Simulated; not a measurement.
# GaSb (F-43m): free strain along [-110] against strain, fitted and tested on a withheld row

The database entry behind the starting cell differs from later determinations by our own check (about 0.4 % long), so it need not match the best structure at ambient conditions.

System: GaSb (F-43m), 1 Ga and 1 Sb in the cell. From the study “GaSb (F-43m): modes against uniaxial strain along [110]”.

Method: DFT r2SCAN, scalar-relativistic, plane waves, PAW; PAW set soft_1. Settings shared by all rows: cutoff 500 eV, Gaussian occupations, smearing width 0.02 eV. Spin-orbit coupling is left out, which can matter for the heavy elements here. The PAW files were made for PBE; the program adapts parts of them to the functional of the run, but their partial waves stay those of PBE, an approximation that was not tested in this session. Only the zone centre was solved, so an instability at another wavevector cannot show here. The k mesh is shifted off Γ, so the gap on the mesh misses a band edge that lies there. The shift also lowers the symmetry that the program can use, which splits degenerate modes slightly; labels are left out.

Stress is positive in compression; energies are extrapolated to zero smearing, and E0 is that at rest; the edges not held and the atoms are relaxed in each cell; all runs use 12×12×12 k points and Gaussian smearing of 0.02 eV.

Results; the value marked ? is withheld:

| strain (%) | free strain along [-110] (%) |
| --- | --- |
| -4 | 0.1134 |
| -3 | 0.0782 |
| -2 | 0.0466 |
| -1 | ? |
| 0 | 0.0000 |
| 1 | -0.0165 |
| 2 | -0.0361 |
| 3 | -0.0547 |
| 4 | -0.0659 |

Q: Choose a law, fit it, and give the withheld free strain along [-110] (strain = -1 %).

**Law.** A free edge answers a strain in proportion at first, so a cubic holds the ratio and its change. In symbols, y = c0 + c1 x + c2 x² + c3 x³, both in %, with free strain along [-110] in %.

**Fit.** Least squares on 8 rows gives c0 = 2.1472e-4, c1 = -0.020447, c2 = 0.0014214 and c3 = -1.3162e-4.

| strain (%) | computed | fit | computed − fit |
| --- | --- | --- | --- |
| -4 | 0.1134 | 0.11317 | 0.00023 |
| -3 | 0.0782 | 0.07790 | 0.00030 |
| -2 | 0.0466 | 0.04785 | -0.00125 |
| 0 | 0.0000 | 0.00021 | -0.00021 |
| 1 | -0.0165 | -0.01894 | 0.00244 |
| 2 | -0.0361 | -0.03605 | -0.00005 |
| 3 | -0.0547 | -0.05189 | -0.00281 |
| 4 | -0.0659 | -0.06725 | 0.00135 |

At zero strain the ratio is −c1 = 0.0204, the Poisson ratio for this pair of directions.

**Prediction.** At strain = -1 % the law predicts 0.02221 %. The computed value is 0.0183 %, 0.00391 below the prediction. The row lies between fitted rows, so this is an interpolation. The miss is 2.7 times the rms residual of the fit, 0.00148.

So the prediction fails: the law follows the fitted rows but not this one.

Measured cost of this study's runs, whether or not they are used above (r2SCAN, GaSb, 2 atoms, cutoff 500 eV), all on 4 threads of Arm Neoverse V2, shared host:

| run | k-mesh | runs | wall time |
| --- | --- | --- | --- |
| cell relaxation | 10×10×10 | 1 | 13 s |
| cell relaxation | 12×12×12 | 9 | 34 s to 2.7 min each |
| DFPT phonons | 12×12×12 | 9 | 2.1 to 6.9 min each |

[Hosts, paths, dates, database ids (printed as entryN), source tags and the programs' standing remarks are cut or masked in the printed files.]
